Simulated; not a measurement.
# Ti (P6_3/mmc): phonon-mediated transition temperature

What Tc do the phonons of Ti (P6_3/mmc) give, and how does it depend on μ*? The cell shown first is a relaxed one, from steps not shown here.

Main program and level: unnamed code; DFT PBE, scalar-relativistic, plane waves, PseudoDojo norm-conserving pseudopotentials, in the first sound run; inputs show where later runs differ.

### 1. The cell after earlier relaxation steps

Symmetry: P6_3/mmc, No. 194, hexagonal system. Conventional cell: a = 2.938 Å, b = 2.938 Å, c = 4.654 Å, α = 90.00°, β = 90.00°, γ = 120.00°. Ti has 12 Ti at 2.88 to 2.94 Å nearest.

### 2. Coupling and resistivity: PseudoDojo files

The run that gives the couplings also evaluates McMillan's and Allen and Dynes's formulas and, where asked, the Eliashberg equations, over a range of μ*.

input.yaml reads:

```yaml
crystal:
  lattice:
    - [2.938400079, 0.0, 0.0]
    - [-1.4692000395, 2.5447291149, 0.0]
    - [0.0, 0.0, 4.6538809174]
  atoms:
    - { symbol: Ti, position: [0.3333333333, 0.6666666667, 0.25] }
    - { symbol: Ti, position: [0.6666666667, 0.3333333333, 0.75] }
kpoints:
  mp_grid: { grid: [9, 9, 6] }
hamiltonian:
  xc: pbe
  pseudopotentials: { kind: nc, accuracy: standard }
scf:
  occupations: { method: methfessel_paxton, width: 0.2 }
output:
  eigenvalues: true
phonons:
  method: dfpt
  qmesh: [3, 3, 2]
  temperatures: { t_max: 1000, t_step: 50 }
  qpath:
    path:
      - [[0.0, 0.0, 0.0], [0.5, 0.0, 0.0], [0.33333333, 0.33333333, 0.0], [0.0, 0.0, 0.0], [0.0, 0.0, 0.5], [0.5, 0.0, 0.5], [0.33333333, 0.33333333, 0.5], [0.0, 0.0, 0.5]]
      - [[0.5, 0.0, 0.5], [0.5, 0.0, 0.0]]
      - [[0.33333333, 0.33333333, 0.5], [0.33333333, 0.33333333, 0.0]]
    npoints: 10
  electrical_resistivity:
    mesh: [12, 12, 8]
    temperatures: [20.0, 50.0, 80.0, 100.0, 150.0, 200.0, 273.0, 300.0, 400.0, 500.0, 600.0, 800.0]
  superconductivity: { mesh: [12, 12, 8], eliashberg_equations: false }
```

Started as:

```console
$ dft run input.yaml --threads 4 --pin off --max-ram 10240MiB --backend cpu --events-out ev --progress --plain --runs-dir out
```

Numbers of over 12 decimals in the logs are rounded to 6 here.

What it wrote:

```text
Engine: dft, aarch64-unknown-linux-gnu
Pseudopotentials: kind: nc
Pseudopotential: Ti, nc, valence charge 12, recommended cutoff 1142.878222 eV (normal), Ti.nc.paw (PseudoDojo's, or run here from an input of PseudoDojo's; its table is named by hamiltonian.pseudopotentials.accuracy)
Functional definition: PBE
  parameter kappa = 0.804
  parameter beta = 0.066725
  exchange = pbe_x(kappa = kappa, mu = beta*pi^2/3)
  correlation = pbe_c(beta = beta)
Crystal: 2 atoms, lattice volume = 34.799 Å³
Basis set: ecut = 1142.878222 eV, 3019 PW (Γ), exchange–correlation on 72×72×108 points (8 copies of the dense FFT grid, shifted against one another)
Bands: 16, of which v1, the nominal top of the filled ones, is band 12 counted from 1 (11 counted from 0)
Symmetry: 24 space group operations
k-points: 48 of 486
Non-local potential: Ti, projectors of the file, l = 0: 2, l = 1: 2, l = 2: 2
Initial density: superposition of atomic densities (chi_scale 0.1, normalization cell)
Initial wavefunctions: pseudopotential atomic-orbital guess
Functional: x = pbe(κ = 0.804, μ = 0.219515), c = pbe(β = 0.066725)
SCF iter   1: F=—  HF=-3230.648873 eV  |F-HF|=—  |Δ(HF+E_count)|=         —  Δρ=5.91e-2  dr2=1.18e0  ethr=3.10e-3  ⟨swp⟩=5.3  Hψ=6647  notcnv=0
automatic band count: the SCF goes on with 20 bands, as 16 were too few: they end inside the smearing window of the response
preconditioner: auto → none  [metal: Δε(μ)=0.077 eV  Ē_g=4.503 eV  σ=0.200 eV  W_gap=0.32  n_scr=8 (ndim 8)  ℏωp=17.8 eV  f_vac=0.000  D(μ)=1.58/eV (n_scr^D=22)  sad-step TF]
SCF iter   2: F=—  HF=-3230.331920 eV  |F-HF|=—  |Δ(HF+E_count)|=   3.17e-1  S|Δr|=    0.00e0  Δρ=2.41e-2  dr2=1.93e-1  ethr=3.10e-3  ⟨swp⟩=2.8  Hψ=1827  notcnv=0  defer=67
SCF iter   3: F=—  HF=-3230.286993 eV  |F-HF|=—  |Δ(HF+E_count)|=   4.49e-2  S|Δr|=    0.00e0  Δρ=4.52e-3  dr2=3.81e-3  ethr=8.02e-4  ⟨swp⟩=2.4  Hψ=1266  notcnv=0  defer=67
SCF iter   4: F=—  HF=-3230.287481 eV  |F-HF|=—  |Δ(HF+E_count)|=   4.88e-4  S|Δr|=    0.00e0  Δρ=7.62e-4  dr2=6.64e-5  ethr=1.59e-5  ⟨swp⟩=2.2  Hψ=1370  notcnv=0  defer=67
SCF iter   5: F=—  HF=-3230.287464 eV  |F-HF|=—  |Δ(HF+E_count)|=   1.69e-5  S|Δr|=    0.00e0  Δρ=1.27e-4  dr2=2.83e-6  ethr=2.77e-7  ⟨swp⟩=2.1  Hψ=1483  notcnv=0  defer=67
SCF iter   6: F=—  HF=-3230.287466 eV  |F-HF|=—  |Δ(HF+E_count)|=   2.47e-6  S|Δr|=    0.00e0  Δρ=2.99e-5  dr2=1.13e-7  ethr=1.18e-8  ⟨swp⟩=2.9  Hψ=1563  notcnv=0  defer=67
SCF iter   7: F=—  HF=-3230.287484 eV  |F-HF|=—  |Δ(HF+E_count)|=   1.74e-5  S|Δr|=    0.00e0  Δρ=4.49e-6  dr2=1.45e-9  ethr=4.73e-10  ⟨swp⟩=2.0  Hψ=1528  notcnv=0  defer=67
SCF iter   8: F=—  HF=-3230.287484 eV  |F-HF|=—  |Δ(HF+E_count)|=  1.77e-10  S|Δr|=    0.00e0  Δρ=2.54e-7  dr2=1.28e-11  ethr=6.06e-12  ⟨swp⟩=2.1  Hψ=1447  notcnv=0  defer=67
SCF iter   9: F=-3230.287484 eV  HF=-3230.287484 eV  |F-HF|=4.55e-13  |Δ(HF+E_count)|=  2.73e-12  S|Δr|=    0.00e0  Δρ=6.59e-8  dr2=6.83e-13  ethr=1.00e-12  ⟨swp⟩=11.2  Hψ=4583  notcnv=0
SCF 1 converged in 9 iterations: F = -3230.287484 eV  dr2 = 6.83e-13
NSCF: frozen V_eff on 48 k-points
NSCF: frozen V_eff on 100 k-points
DFPT response loops at q = (0, 0, 0) (fractional): preconditioner auto → Kerker (q_TF=auto, 2.564 Å⁻¹) (partly filled bands, converged f_vac=0.000); β = 1.00, the filter's whole step (`scf.mixing.beta` (0.50) is not read by the response loops under this deck's `scf.mixing.preconditioner`; to damp them name `kerker` or `kerker_dos`, under which they read `scf.mixing.beta`, and type it under 1.00, their step now; both keys bind the ground state too); Broyden in place of MSR1
NSCF: frozen V_eff on 200 k-points
DFPT response loops at q = (0, 0, -0.5) (fractional): mixed as the last ones told, above
NSCF: frozen V_eff on 360 k-points
DFPT response loops at q = (0, 0.333333, 0) (fractional): mixed as the last ones told, above
NSCF: frozen V_eff on 360 k-points
DFPT response loops at q = (0, 0.333333, -0.5) (fractional): mixed as the last ones told, above
NSCF: frozen V_eff on 360 k-points
DFPT response loops at q = (0.333333, 0.333333, 0) (fractional): mixed as the last ones told, above
NSCF: frozen V_eff on 360 k-points
DFPT response loops at q = (0.333333, 0.333333, -0.5) (fractional): mixed as the last ones told, above
Bands: 20, of which v1, the nominal top of the filled ones, is band 12 counted from 1 (11 counted from 0)
SCF iter   1: F=—  HF=-3230.648873 eV  |F-HF|=—  |Δ(HF+E_count)|=         —  Δρ=5.91e-2  dr2=1.18e0  ethr=3.10e-3  ⟨swp⟩=5.3  Hψ=3801  notcnv=0
SCF iter   2: F=—  HF=-3230.331920 eV  |F-HF|=—  |Δ(HF+E_count)|=   3.17e-1  S|Δr|=    0.00e0  Δρ=2.41e-2  dr2=1.93e-1  ethr=3.10e-3  ⟨swp⟩=2.8  Hψ=1827  notcnv=0  defer=67
SCF iter   3: F=—  HF=-3230.286993 eV  |F-HF|=—  |Δ(HF+E_count)|=   4.49e-2  S|Δr|=    0.00e0  Δρ=4.52e-3  dr2=3.81e-3  ethr=8.02e-4  ⟨swp⟩=2.4  Hψ=1266  notcnv=0  defer=67
SCF iter   4: F=—  HF=-3230.287481 eV  |F-HF|=—  |Δ(HF+E_count)|=   4.88e-4  S|Δr|=    0.00e0  Δρ=7.62e-4  dr2=6.64e-5  ethr=1.59e-5  ⟨swp⟩=2.2  Hψ=1370  notcnv=0  defer=67
SCF iter   5: F=—  HF=-3230.287464 eV  |F-HF|=—  |Δ(HF+E_count)|=   1.69e-5  S|Δr|=    0.00e0  Δρ=1.27e-4  dr2=2.83e-6  ethr=2.77e-7  ⟨swp⟩=2.1  Hψ=1483  notcnv=0  defer=67
SCF iter   6: F=—  HF=-3230.287466 eV  |F-HF|=—  |Δ(HF+E_count)|=   2.47e-6  S|Δr|=    0.00e0  Δρ=2.99e-5  dr2=1.13e-7  ethr=1.18e-8  ⟨swp⟩=2.9  Hψ=1563  notcnv=0  defer=67
SCF iter   7: F=—  HF=-3230.287484 eV  |F-HF|=—  |Δ(HF+E_count)|=   1.74e-5  S|Δr|=    0.00e0  Δρ=4.49e-6  dr2=1.45e-9  ethr=4.73e-10  ⟨swp⟩=2.0  Hψ=1528  notcnv=0  defer=67
SCF iter   8: F=—  HF=-3230.287484 eV  |F-HF|=—  |Δ(HF+E_count)|=  1.77e-10  S|Δr|=    0.00e0  Δρ=2.54e-7  dr2=1.28e-11  ethr=6.06e-12  ⟨swp⟩=2.1  Hψ=1447  notcnv=0  defer=67
SCF iter   9: F=-3230.287484 eV  HF=-3230.287484 eV  |F-HF|=9.09e-13  |Δ(HF+E_count)|=  2.27e-12  S|Δr|=    0.00e0  Δρ=6.49e-8  dr2=6.71e-13  ethr=1.00e-12  ⟨swp⟩=3.0  Hψ=2130  notcnv=0
SCF 2 converged in 9 iterations: F = -3230.287484 eV  dr2 = 6.71e-13
NSCF: frozen V_eff on 48 k-points
NSCF: frozen V_eff on 48 k-points
[...]
SCF converged after 9 iterations
Stability not checked: this state was not tested for a lower state beside it, because cold or Methfessel-Paxton smearing, or corrected tetrahedra, fill the levels in a way that the test cannot read (fill_not_monotonic; see scf.lower_state_search)
Free energy (F): -3230.287484 eV
Harris-Foulkes:  -3230.287484 eV  (|F-HF|=4.55e-13)
Internal energy: -3230.296178 eV  (E = F + TS)
E sigma→0 (E₀):  -3230.289657 eV
Entropy (-TS):   0.008694 eV (4.347 meV/atom)
Fermi energy:    13.375380 eV
[...]
300.00      4.8222e1              no      4.6945e1      4.6945e1      5.0774e1        5.1073e1          4.3858e1
    400.00      6.6211e1              no      6.4611e1      6.4611e1      6.9411e1        7.1306e1          6.0255e1
    500.00      8.4223e1              no      8.2422e1      8.2422e1      8.7827e1        9.2551e1          7.6663e1
    600.00      1.0232e2              no      1.0041e2      1.0041e2      1.0613e2        1.1466e2          9.3140e1
    800.00      1.3869e2              no      1.3679e2      1.3679e2      1.4248e2        1.6061e2          1.2627e2
  mean free path at 20 K (of a tensor a third of its trace): 6445 nm by what each carries, 2565 by the Fermi surface alone
  Hall coefficient in a weak field at 20 K (a third of the trace): 1.101e-9 m³/C (as a tensor it moves by 49.5 % between the two finest meshes); by each state's relaxation time: 8.840e-10 m³/C; by a constant relaxation time: -2.706e-11 m³/C
  mean free path at 50 K (of a tensor a third of its trace): 85.7 nm by what each carries, 56.9 by the Fermi surface alone
  Hall coefficient in a weak field at 50 K (a third of the trace): 2.469e-10 m³/C (as a tensor it moves by 37.7 % between the two finest meshes); by each state's relaxation time: 1.575e-10 m³/C; by a constant relaxation time: -2.653e-11 m³/C
  mean free path at 80 K (of a tensor a third of its trace): 21.1 nm by what each carries, 16.8 by the Fermi surface alone
  Hall coefficient in a weak field at 80 K (a third of the trace): (none: it, or that of a finer mesh, parts from a neighbouring mesh's by over half of the finer one's) (as a tensor it moves by 54.3 % between the two finest meshes); by each state's relaxation time: 5.094e-11 m³/C; by a constant relaxation time: -2.617e-11 m³/C
  mean free path at 100 K (of a tensor a third of its trace): 12.9 nm by what each carries, 10.8 by the Fermi surface alone
  Hall coefficient in a weak field at 100 K (a third of the trace): (none: it, or that of a finer mesh, parts from a neighbouring mesh's by over half of the finer one's) (as a tensor it moves by 51.6 % between the two finest meshes); by each state's relaxation time: 3.001e-11 m³/C; by a constant relaxation time: -2.609e-11 m³/C
  mean free path at 150 K (of a tensor a third of its trace): 6.46 nm by what each carries, 5.67 by the Fermi surface alone
  Hall coefficient in a weak field at 150 K (a third of the trace): 1.928e-11 m³/C (as a tensor it moves by 42.9 % between the two finest meshes); by each state's relaxation time: 1.313e-11 m³/C; by a constant relaxation time: -2.611e-11 m³/C
  mean free path at 200 K (of a tensor a third of its trace): 4.37 nm by what each carries, 3.88 by the Fermi surface alone
  Hall coefficient in a weak field at 200 K (a third of the trace): 1.092e-11 m³/C (as a tensor it moves by 39.8 % between the two finest meshes); by each state's relaxation time: 7.397e-12 m³/C; by a constant relaxation time: -2.627e-11 m³/C
  mean free path at 273 K (of a tensor a third of its trace): 3.02 nm by what each carries, 2.68 by the Fermi surface alone
  Hall coefficient in a weak field at 273 K (a third of the trace): 4.467e-12 m³/C (as a tensor it moves by 38.0 % between the two finest meshes); by each state's relaxation time: 1.901e-12 m³/C; by a constant relaxation time: -2.668e-11 m³/C
  mean free path at 300 K (of a tensor a third of its trace): 2.71 nm by what each carries, 2.41 by the Fermi surface alone
  Hall coefficient in a weak field at 300 K (a third of the trace): 2.468e-12 m³/C (as a tensor it moves by 37.6 % between the two finest meshes); by each state's relaxation time: 5.310e-14 m³/C; by a constant relaxation time: -2.689e-11 m³/C
  mean free path at 400 K (of a tensor a third of its trace): 1.99 nm by what each carries, 1.75 by the Fermi surface alone
  Hall coefficient in a weak field at 400 K (a third of the trace): -4.660e-12 m³/C (as a tensor it moves by 36.2 % between the two finest meshes); by each state's relaxation time: -6.831e-12 m³/C; by a constant relaxation time: -2.796e-11 m³/C
  mean free path at 500 K (of a tensor a third of its trace): 1.57 nm by what each carries, 1.38 by the Fermi surface alone
  Hall coefficient in a weak field at 500 K (a third of the trace): -1.144e-11 m³/C (as a tensor it moves by 34.7 % between the two finest meshes); by each state's relaxation time: -1.351e-11 m³/C; by a constant relaxation time: -2.931e-11 m³/C
  mean free path at 600 K (of a tensor a third of its trace): 1.30 nm by what each carries, 1.13 by the Fermi surface alone
  Hall coefficient in a weak field at 600 K (a third of the trace): -1.773e-11 m³/C (as a tensor it moves by 32.8 % between the two finest meshes); by each state's relaxation time: -1.972e-11 m³/C; by a constant relaxation time: -3.061e-11 m³/C
  mean free path at 800 K (of a tensor a third of its trace): 0.973 nm by what each carries, 0.836 by the Fermi surface alone
  Hall coefficient in a weak field at 800 K (a third of the trace): -2.742e-11 m³/C (as a tensor it moves by 29.4 % between the two finest meshes); by each state's relaxation time: -2.921e-11 m³/C; by a constant relaxation time: -3.169e-11 m³/C
  the resistivity times a path that all electrons share, by the Fermi surface of the deck's mesh alone (a third of the trace): 1.157e-15 Ω·m²
  not converged in the mesh (λ; λ_tr; the resistivity at 20 K by 167.44 %; the resistivity at 50 K by 35.54 %; the resistivity at 80 K by 26.10 %; the resistivity at 100 K by 25.37 %; the resistivity at 150 K by 24.41 %; the resistivity at 200 K by 23.60 %; the resistivity at 273 K by 22.60 %; the resistivity at 300 K by 22.28 %; the resistivity at 400 K by 21.08 %; the resistivity at 500 K by 19.83 %; the resistivit [...]
  vibrations of 18 cells: unjudged by the run; compare a larger repeat
  the changes of the potential over all sites missed a rigid shift's by 0.00 % (the site terms' by 0.00 %)
  at the force constants' own smearing the fine mesh and the k-points of their solves give squared frequencies that differ by 52.7 % of the larger at the most, at (0.3333, 0.3333, -0.5)
--- Superconductivity: potentials and phonons of a 3×3×2 supercell ---
  pairing by harmonic phonons, in the closed forms alone; spin fluctuations are left out, and so is spin–orbit coupling
           mesh         λ    ħω_log (meV)  μ* declared at (meV)
        12×12×8    0.5654          16.079               19.518
          6×6×4    0.6531          13.965               18.489
  λ by the species' shares of the modes' patterns: Ti 0.5654
  transition temperature on the deck's mesh (K), isotropic and anisotropic, restricted to the Fermi surface (FSR) and over the full bandwidth (FBW), and the last with the density of states resolved in a narrower window:
        μ*   McMillan   Allen–Dynes      iso. FSR      iso. FBW    aniso. FSR    aniso. FBW  narrow window
      0.08      4.423         4.557             -             -             -             -              -
      0.10      3.537         3.634             -             -             -             -              -
      0.12      2.746         2.814             -             -             -             -              -
      0.13      2.387         2.445             -             -             -             -              -
      0.14      2.055         2.102             -             -             -             -              -
      0.16      1.471         1.502             -             -             -             -              -
      0.20      0.627         0.638             -             -             -             -              -
  not judged without the Eliashberg equations: between neighbouring meshes, the two finest first, λ moves by 15.52 %
  vibrations of 18 cells: unjudged by the run; compare a larger repeat
  the changes of the potential over all sites missed a rigid shift's by 0.00 % (the site terms' by 0.00 %)
  at the force constants' own smearing the fine mesh and the k-points of their solves give squared frequencies that differ by 52.7 % of the larger at the most, at (0.3333, 0.3333, -0.5)
```

Elapsed: 7.2 min, on 4 threads of Arm Neoverse V1, shared host; peak memory 2.1 GiB; 28 min of CPU time.

In the SCF lines HF is the Harris–Foulkes energy and dr2 the Hartree energy of the density residual, in eV; the loop may stop once dr2 is under the threshold and the program's other checks hold. Hψ counts applications of the Hamiltonian.

Numbers from this step:

```
volume per atom                                                                : 17.40 Å³
metallic on mesh                                                               : yes
gap on the k-mesh                                                              : 0 eV
zero point energy                                                              : 0.06902 eV/cell
share of imaginary modes in the plain interpolation between solved wavevectors : 0
highest frequency, solved or plainly interpolated                              : 287.1 cm⁻¹
Debye temperature (second moment)                                              : 361 K
resistivity at 300 K                                                           : 48.22 μΩ cm, mean of the axes
coupling constant λ                                                            : 0.5654
density of states at the Fermi level                                           : 0.9078 states/eV a spin and cell
log mean phonon energy ħω_log                                                  : 16.08 meV
transport coupling constant λ_tr                                               : 0.6075, 0.6075, 0.6553 (xx, yy, zz)
Drude plasma energy                                                            : 3.892, 3.892, 3.784 eV (xx, yy, zz)
resistivity times mean free path                                               : 12.15, 12.15, 10.41 × 10⁻¹⁶ Ω m² (xx, yy, zz)
second-moment phonon energy ħω₂                                                : 19.52 meV
coupling λ by branch                                                           : 0.19, 0.132, 0.0598, 0.0673, 0.057, 0.0589 (branches by rank of frequency)
```

Transition temperatures:

```
  μ*  McMillan Tc (K)  Allen–Dynes Tc (K)
0.08             4.42                4.56
 0.1             3.54                3.63
0.12             2.75                2.81
0.13             2.39                2.44
0.14             2.06                 2.1
0.16             1.47                 1.5
 0.2            0.627               0.638
```

(Part 1 of 2 ends here.)

[Logs are printed without paths, hosts, clocks, repeated set-up lines and the standing remarks that a program may print on its own settings, such as how far it seeks lower states.]

[Hosts, paths, dates, database ids (printed as entryN), source tags and the programs' standing remarks are cut or masked in the printed files.]
